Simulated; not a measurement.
# LiF (Fm-3m): Pb_Li, q = +1

Wanted: the geometry of Pb_Li at charge +1 in LiF (Fm-3m), and the states that it brings. We take a cell of 54 host atoms with 1 Li taken out and 1 Pb put in.

Calculated with an electronic-structure code; plane-wave PAW DFT, PBEsol; relaxation and single points of a defect supercell at fixed charge in a uniform background.

### 1. The structure

The cell holds 54 atoms: 26 Li, 27 F and 1 Pb. Its edges and angles: a = 8.499 Å, b = 8.499 Å, c = 8.499 Å, α = 60.0°, β = 60.0°, γ = 60.0°. It derives from LiF (space group Fm-3m). Nearest the centre at fractional (0.667, 0.667, 0.333): Pb51 at 0.00 Å, F32 at 2.00 Å, F34 at 2.00 Å, F28 at 2.00 Å, F44 at 2.00 Å, F46 at 2.00 Å, F50 at 2.00 Å, Li35 at 2.83 Å. The cell carries charge +1.

As a file:

```xyz
54
Lattice="0.0000 6.0099 6.0099 6.0099 0.0000 6.0099 6.0099 6.0099 0.0000" Properties=species:S:1:pos:R:3 pbc="T T T"
Li    0.0000    0.0000    0.0000
F     2.0033    2.0033    2.0033
Li    2.0033    2.0033    0.0000
F     4.0066    4.0066    2.0033
Li    4.0066    4.0066    0.0000
F     6.0099    6.0099    2.0033
Li    2.0033    0.0000    2.0033
F     4.0066    2.0033    4.0066
Li    4.0066    2.0033    2.0033
F     6.0099    4.0066    4.0066
Li    6.0099    4.0066    2.0033
F     8.0132    6.0099    4.0066
Li    4.0066    0.0000    4.0066
F     6.0099    2.0033    6.0099
Li    6.0099    2.0033    4.0066
F     8.0132    4.0066    6.0099
Li    8.0132    4.0066    4.0066
F    10.0165    6.0099    6.0099
Li    0.0000    2.0033    2.0033
F     2.0033    4.0066    4.0066
Li    2.0033    4.0066    2.0033
F     4.0066    6.0099    4.0066
Li    4.0066    6.0099    2.0033
F     6.0099    8.0132    4.0066
Li    2.0033    2.0033    4.0066
F     4.0066    4.0066    6.0099
Li    4.0066    4.0066    4.0066
F     6.0099    6.0099    6.0099
Li    6.0099    6.0099    4.0066
F     8.0132    8.0132    6.0099
Li    4.0066    2.0033    6.0099
F     6.0099    4.0066    8.0132
Li    6.0099    4.0066    6.0099
F     8.0132    6.0099    8.0132
Li    8.0132    6.0099    6.0099
F    10.0165    8.0132    8.0132
Li    0.0000    4.0066    4.0066
F     2.0033    6.0099    6.0099
Li    2.0033    6.0099    4.0066
F     4.0066    8.0132    6.0099
Li    4.0066    8.0132    4.0066
F     6.0099   10.0165    6.0099
Li    2.0033    4.0066    6.0099
F     4.0066    6.0099    8.0132
Li    4.0066    6.0099    6.0099
F     6.0099    8.0132    8.0132
Li    6.0099    8.0132    6.0099
F     8.0132   10.0165    8.0132
Li    4.0066    4.0066    8.0132
F     6.0099    6.0099   10.0165
Pb    6.0099    6.0099    8.0132
F     8.0132    8.0132   10.0165
Li    8.0132    8.0132    8.0132
F    10.0165   10.0165   10.0165
```

Known beforehand: the electronic dielectric constant, 2.09, and the static one, 9.46, from a response run on this crystal (DFPT, PBEsol) at that run's own cell.

The cell's shortest repeat is 8.5 Å.

### 2. Relaxing the atoms, PBEsol

Random displacements of about 0.05 Å break the site symmetry at the start, so that the relaxation can reach a distorted minimum if there is one. Forces are taken at one point at (¼, ¼, ¼). The cell holds 1 electron fewer than the neutral one, with a uniform background that keeps it neutral on the whole.

Input file qp1.relax/input.yaml:

```yaml
crystal:
  lattice:
    - [0.0, 2.00329385, 2.00329385]
    - [2.00329385, 0.0, 2.00329385]
    - [2.00329385, 2.00329385, 0.0]
  atoms:
    - { symbol: Li, position: [0.0, 0.0, 0.0] }
    - { symbol: F, position: [0.5, 0.5, 0.5] }
  supercell: [3, 3, 3]
  defects: [{ substitution: { at: 50, symbol: Pb } }]
total_charge: 1
basis:
  ecutwfc: 420
  xc_grid: 2
hamiltonian:
  xc: pbesol
  pseudopotentials: { kind: paw, paw: { folder: soft_1 }, xc_functional: pbe }
kpoints:
  mp_grid: { grid: [1, 1, 1], shift: [0.25, 0.25, 0.25] }
scf:
  occupations: { method: fixed }
  max_iter: 60
output:
  forces: true
  charged_corrections: { epsilon: 2.09, static_epsilon: 9.46 }
relax:
  f_tol: 0.02
  max_steps: 80
  random_displacement: { amplitude: 0.05, seed: 3824 }
checkpoint:
  write: "../qp1.relax.run"
  compress: false
  write_wavefunctions: true
  write_every: 100000
```

Command:

```bash
> dft run input.yaml --threads 4 --pin off --max-ram 7536MiB --backend cpu --events-out ev --progress --plain --runs-dir out
```

Numbers of over 12 decimals in the logs are rounded to 6 here.

The program printed:

```text
[... repeated set-up lines and file paths are left out, and long positions are rounded to six places ...]
Engine: dft, aarch64-unknown-linux-gnu
Pseudopotentials: kind: paw
Pseudopotential: Li, paw, valence charge 3, recommended cutoff 420 eV (normal), soft_1/Li.paw
Pseudopotential: F, paw, valence charge 7, recommended cutoff 420 eV (normal), soft_1/F.paw
Pseudopotential: Pb, paw, valence charge 14, recommended cutoff 420 eV (normal), soft_1/Pb.paw
Functional definition: PBEsol
  exchange = pbesol_x
  correlation = pbesol_c
Crystal: 54 atoms, lattice volume = 434.138 Å³
Basis set: ecut = 420 eV, 8441 PW (Γ), exchange–correlation on 120×120×120 points (8 copies of the dense FFT grid, shifted against one another)
Bands: 194, of which v1, the nominal top of the filled ones, is band 140 counted from 1 (139 counted from 0)
Symmetry: 1 space group operations
k-points: 1
Non-local potential: Li, projectors of the file, l = 0: 3, l = 1: 2, l = 2: 1
Non-local potential: F, projectors of the file, l = 0: 2, l = 1: 2, l = 2: 1
Non-local potential: Pb, projectors of the file, l = 0: 2, l = 1: 2, l = 2: 2, l = 3: 1
PAW form: soft (Blöchl's): semilocal exchange-correlation on the pseudo side does not see the compensation charge
PAW frozen core: F, regenerated for the run's functional, and the local potential with it (the file was generated under x = pbe(κ = 0.804, μ = 0.219515), c = pbe(β = 0.066725))
PAW frozen core: Pb, regenerated for the run's functional, and the local potential with it (the file was generated under x = pbe(κ = 0.804, μ = 0.219515), c = pbe(β = 0.066725))
PAW one-centre angular grid: Li, 110 points (default); XC on 64 Gauss nodes
PAW one-centre angular grid: F, 110 points (default); XC on 64 Gauss nodes
PAW one-centre angular grid: Pb, 590 points (default); XC on 64 Gauss nodes
Initial density: superposition of atomic densities (chi_scale 0.1, normalization cell, long waves kept (reshape's long-wave potential 0.31 eV rms))
Initial wavefunctions: pseudopotential atomic-orbital guess
Functional: x = pbesol(κ = 0.804, μ = 0.123457), c = pbesol(β = 0.046)
SCF iter   1: F=—  HF=-38725.056892 eV  |F-HF|=—  |Δ(HF+E_count)|=         —  Δρ=6.66e-2  dr2=1.30e1  ethr=3.10e-3  ⟨swp⟩=5.0  Hψ=631  notcnv=0  defer=51
preconditioner: auto → Resta (q_TF=auto, 2.536 Å⁻¹)  ε∞=2.8  [insulator: Δε(μ)=4.453 eV  Ē_g=20.138 eV  n_scr=112 (ndim 8)  ℏωp=26.9 eV  f_vac=0.000  ε∞_Penn≈2.8]
SCF iter   2: F=—  HF=-38724.772445 eV  |F-HF|=—  |Δ(HF+E_count)|=   2.84e-1  Δρ=3.52e-2  dr2=3.19e0  ethr=3.10e-3  ⟨swp⟩=3.0  Hψ=296  notcnv=0  defer=51
SCF iter   3: F=—  HF=-38725.366615 eV  |F-HF|=—  |Δ(HF+E_count)|=   5.94e-1  Δρ=1.40e-2  dr2=4.91e-1  ethr=1.14e-3  ⟨swp⟩=3.0  Hψ=296  notcnv=0  defer=51
SCF iter   4: F=—  HF=-38725.342573 eV  |F-HF|=—  |Δ(HF+E_count)|=   2.40e-2  Δρ=2.97e-3  dr2=3.00e-2  ethr=1.75e-4  ⟨swp⟩=4.0  Hψ=351  notcnv=0  defer=52
SCF iter   5: F=—  HF=-38725.354263 eV  |F-HF|=—  |Δ(HF+E_count)|=   1.17e-2  Δρ=8.29e-4  dr2=1.44e-3  ethr=1.07e-5  ⟨swp⟩=2.0  Hψ=228  notcnv=0  defer=52
SCF iter   6: F=—  HF=-38725.356403 eV  |F-HF|=—  |Δ(HF+E_count)|=   2.14e-3  Δρ=5.76e-4  dr2=7.91e-4  ethr=5.15e-7  ⟨swp⟩=3.0  Hψ=311  notcnv=0  defer=52
SCF iter   7: F=—  HF=-38725.356229 eV  |F-HF|=—  |Δ(HF+E_count)|=   1.75e-4  Δρ=6.82e-5  dr2=1.05e-5  ethr=2.83e-7  ⟨swp⟩=2.0  Hψ=260  notcnv=0  defer=52
SCF iter   8: F=-38725.356243 eV  HF=-38725.356245 eV  |F-HF|=1.82e-6  |Δ(HF+E_count)|=   1.64e-5  Δρ=3.22e-5  dr2=2.52e-6  ethr=3.57e-9  ⟨swp⟩=5.0  Hψ=625  notcnv=0
SCF 1 converged in 8 iterations: F = -38725.356243 eV  dr2 = 2.52e-6
  greatest PAW one-centre occupation: 1.000 electrons in one spin orbital (limit 2), on the Li atom at site 32 (counted from 0), in its partial waves of l = 0
relax step   1: F+E_penalty+E_count = -38725.35624311 eV  Δ(F+E_penalty+E_count) = +0.000e0 eV  max|allowed force component| = 7.669e0 eV/Å  Δτ_max = 0.0000 Å  (8 SCF iters, dr2 threshold 1.00e-5 eV, accepted)
[... the SCF cycles and remarks between the steps are left out from here to the last step ...]
relax step   2: F+E_penalty+E_count = -38730.13556133 eV  Δ(F+E_penalty+E_count) = -4.779e0 eV  max|allowed force component| = 2.021e0 eV/Å  Δτ_max = 0.1968 Å  (6 SCF iters, dr2 threshold 1.00e-4 eV, accepted)
relax step   3: F+E_penalty+E_count = -38731.18189892 eV  Δ(F+E_penalty+E_count) = -1.046e0 eV  max|allowed force component| = 1.910e-1 eV/Å  Δτ_max = 0.1512 Å  (7 SCF iters, dr2 threshold 1.00e-4 eV, accepted)
relax step   4: F+E_penalty+E_count = -38731.22160280 eV  Δ(F+E_penalty+E_count) = -3.970e-2 eV  max|allowed force component| = 6.553e-2 eV/Å  Δτ_max = 0.0276 Å  (6 SCF iters, dr2 threshold 2.28e-6 eV, accepted)
SCF iter   1: F=—  HF=-38731.226381 eV  |F-HF|=—  |Δ(HF+E_count)|=         —  Δρ=2.24e-3  dr2=1.18e-2  ethr=5.50e-5  ⟨swp⟩=5.0  Hψ=383  notcnv=0  defer=51
SCF iter   2: F=—  HF=-38731.227129 eV  |F-HF|=—  |Δ(HF+E_count)|=   7.48e-4  Δρ=1.13e-3  dr2=2.98e-3  ethr=4.20e-6  ⟨swp⟩=2.0  Hψ=291  notcnv=0  defer=52
SCF iter   3: F=—  HF=-38731.227797 eV  |F-HF|=—  |Δ(HF+E_count)|=   6.68e-4  Δρ=2.05e-4  dr2=1.40e-4  ethr=1.07e-6  ⟨swp⟩=2.0  Hψ=233  notcnv=0  defer=52
SCF iter   4: F=—  HF=-38731.227812 eV  |F-HF|=—  |Δ(HF+E_count)|=   1.55e-5  Δρ=1.25e-4  dr2=3.88e-5  ethr=5.01e-8  ⟨swp⟩=2.0  Hψ=258  notcnv=0  defer=50
SCF iter   5: F=—  HF=-38731.228290 eV  |F-HF|=—  |Δ(HF+E_count)|=   4.78e-4  Δρ=3.03e-5  dr2=1.83e-6  ethr=1.39e-8  ⟨swp⟩=2.0  Hψ=258  notcnv=0  defer=50
SCF iter   6: F=—  HF=-38731.228292 eV  |F-HF|=—  |Δ(HF+E_count)|=   2.14e-6  Δρ=9.67e-6  dr2=2.16e-7  ethr=6.55e-10  ⟨swp⟩=2.0  Hψ=282  notcnv=0  defer=50
SCF iter   7: F=-38731.228292 eV  HF=-38731.228292 eV  |F-HF|=6.26e-10  |Δ(HF+E_count)|=   4.62e-8  Δρ=3.13e-6  dr2=2.41e-8  ethr=3.57e-11  ⟨swp⟩=4.0  Hψ=560  notcnv=0
SCF 5 converged in 7 iterations: F = -38731.228292 eV  dr2 = 2.41e-8
relax step   5: F+E_penalty+E_count = -38731.22829244 eV  Δ(F+E_penalty+E_count) = -6.690e-3 eV  max|allowed force component| = 7.315e-3 eV/Å  Δτ_max = 0.0237 Å  (7 SCF iters, accepted)
NSCF: frozen V_eff on 1 k-points
the band table was solved once a step of the walk had ended and its energy, with any forces and stress, was formed, with the checks that follow a solve (962 applications of the Hamiltonian). They found nothing against the state; [...]
SCF converged after 7 iterations
Free energy (F): -38731.228292 eV
Harris-Foulkes:  -38731.228292 eV  (|F-HF|=6.26e-10)
Internal energy: -38731.228292 eV  (E = F + TS)
E sigma→0 (E₀):  -38731.228292 eV
Fermi energy:    3.881066 eV
--- Per-component energies (eV) ---
  E_band       = -2956.225028
  E_kinetic    = 6106.870776
  E_local      = -18005.052766  (includes V_loc(G=0)·N_el)
  E_nonlocal   = 2168.669869
  E_hartree    = 6276.999472
  E_xc         = -2512.231618
  E_vxc        = -3119.541729  (∫ρ·V_xc dr)
  E_paw        = -16181.565029  (= ΣΔE_a)
  E_vpaw       = -2661.188604  (= ΣTr[D̂ρ^β])
  E_aug_tail   = 0.025789  (compensation charges beyond the density's cutoff)
  E_ewald      = -16586.152907
  E_core_change = 1.208122  (= ΣΔE_core)
  E_smearing   = -0.000000  (= −TS)
  E_closure    = -0.000000  (closes the sum)
  E_deformation_potential = 16.542316  (in the stress; not in F)
  Σ components = -38731.228292   (vs F -38731.228292, Δ=0.00e0)
--- Forces (eV/Å), atoms counted from 1 ---
  atom   1  Li    -0.00092076    -0.00164993     0.00047528
  atom   2  F      0.00040398     0.00041426    -0.00037861
  [... 25 atoms left out ...]
  atom  28  F     -0.00444221    -0.00406466    -0.00065163
  [... 3 atoms left out ...]
  atom  32  F     -0.00325934    -0.00070522    -0.00557836
  [... 1 atom left out ...]
  atom  34  F      0.00129022     0.00409764     0.00646490
  atom  35  Li     0.00125236    -0.00110997    -0.00172687
  [... 8 atoms left out ...]
  atom  44  F     -0.00069577    -0.00390129    -0.00449282
  [... 1 atom left out ...]
  atom  46  F      0.00368456     0.00042947     0.00731512
  atom  47  Li    -0.00124274     0.00034920    -0.00087733
  [... 2 atoms left out ...]
  atom  50  F      0.00357098     0.00474996    -0.00011667
  atom  51  Pb     0.00144050    -0.00116650    -0.00240391
  [... 1 atom left out ...]
  atom  53  Li    -0.00258420    -0.00219258     0.00212572
  [... 1 atom left out ...]
  max |Σ_I F_I| component: 3.00e-5 eV/Å
--- Charged-cell corrections in eV (Makov–Payne, q = +1.000 e, ε = 9.460) ---
  F (periodic)     = -38731.228292  (uncorrected; the corrections below are reported, never added to it)
  E_corr1          = +0.290309  (monopole, q²α_M/2εL)
  F Makov-Payne    = -38730.937983  (F + E_corr1; no measured alignment; for a localised charge, not one spread in a band: unchecked)
  no potential alignment in this run, which stands beside a crystal: run the host's input off dft write-host-input, and read the two finished runs by dft place-levels (neither reads a slab, a wire or a sheet, whose cell leaves a vacuum)
--- Band table (eV) ---
  k-point 0: bands = ["-38.3255", "-38.3107", "-38.3070", "-38.3068", [... 186 left out ...] "18.9646", "19.1344", "19.1375", "19.2403"]
--- Relaxed structure (5 steps of the walk, 5 accepted, 0 SCFs on fresh bases) ---
  F+E_penalty+E_count = -38731.22829244 eV   max|allowed force component| = 7.315e-3 eV/Å
  atoms:
    - { symbol: Li, position: [0.006501, 0.006762, -0.006971] }
    - { symbol: F, position: [0.166421, 0.166661, 0.165791] }
    [... 25 atoms left out ...]
    - { symbol: F, position: [0.476886, 0.477470, 0.522277] }
    [... 3 atoms left out ...]
    - { symbol: F, position: [0.476911, 0.856027, 0.143609] }
    [... 1 atom left out ...]
    - { symbol: F, position: [0.476803, 0.855947, 0.522692] }
    - { symbol: Li, position: [0.316602, 0.666746, 0.682846] }
    [... 8 atoms left out ...]
    - { symbol: F, position: [0.855722, 0.477071, 0.143495] }
    [... 1 atom left out ...]
    - { symbol: F, position: [0.855583, 0.477047, 0.523027] }
    - { symbol: Li, position: [0.666386, 0.316897, 0.683018] }
    [... 2 atoms left out ...]
    - { symbol: F, position: [0.855932, 0.856513, 0.143585] }
    - { symbol: Pb, position: [0.666825, 0.666720, 0.332805] }
    [... 1 atom left out ...]
    - { symbol: Li, position: [0.666324, 0.666619, 0.683076] }
    [... 1 atom left out ...]
```

Run time: 20 s. Hardware: 4 threads of Arm Neoverse V1, shared host; peak memory 0.84 GiB.

The steps of the relaxation:

| step | energy less that of the first step (eV) | largest force component (eV/Å) |
| --- | --- | --- |
| 1 | 0.0000 | 7.6694 |
| 2 | -4.7793 | 2.0206 |
| 3 | -5.8257 | 0.1910 |
| 4 | -5.8654 | 0.0655 |
| 5 | -5.8720 | 0.0073 |

The atoms that moved most (Å, from the sites as typed, ahead of the random displacement, the mean shift of all atoms taken out):

| atom | dx | dy | dz | length |
| --- | --- | --- | --- | --- |
| F50 | 0.002 | 0.000 | 0.277 | 0.277 |
| F44 | -0.276 | -0.001 | -0.002 | 0.276 |
| F46 | 0.002 | 0.275 | -0.003 | 0.275 |
| F32 | -0.001 | -0.274 | -0.001 | 0.274 |
| F34 | 0.274 | 0.000 | -0.002 | 0.274 |
| F28 | 0.000 | -0.002 | -0.273 | 0.273 |
| Li13 | -0.101 | 0.000 | 0.101 | 0.142 |
| Li15 | 0.000 | 0.100 | 0.101 | 0.142 |

The largest force component ends at 0.0073 eV/Å, within the tolerance of 0.02 eV/Å. The energy fell by 5.87 eV, counted from the randomly displaced start.

Neighbours of Pb51 at the end:

| atom | distance (Å) |
| --- | --- |
| F50 | 2.277 |
| F44 | 2.278 |
| F46 | 2.278 |
| F32 | 2.278 |
| F34 | 2.278 |
| F28 | 2.279 |
| Li13 | 2.972 |
| Li15 | 2.973 |
| Li9 | 2.973 |
| Li39 | 2.973 |
| Li37 | 2.974 |
| Li49 | 2.974 |
| Li53 | 2.974 |
| Li45 | 2.975 |
| Li47 | 2.975 |
| Li21 | 2.975 |

(Continued in part 2 of 2.)

[Logs are printed without paths, hosts, clocks, repeated set-up lines and the standing remarks that a program may print on its own settings, such as how far it seeks lower states.]

[Hosts, paths, dates, database ids (printed as entryN), source tags and the programs' standing remarks are cut or masked in the printed files.]

[A defect's name tells the site on which it was built; relaxed atoms can leave that site.]

[For some hosts the program warned that the k-mesh of the response run may be too coarse for force constants and the static dielectric constant; such warnings are not shown here.]
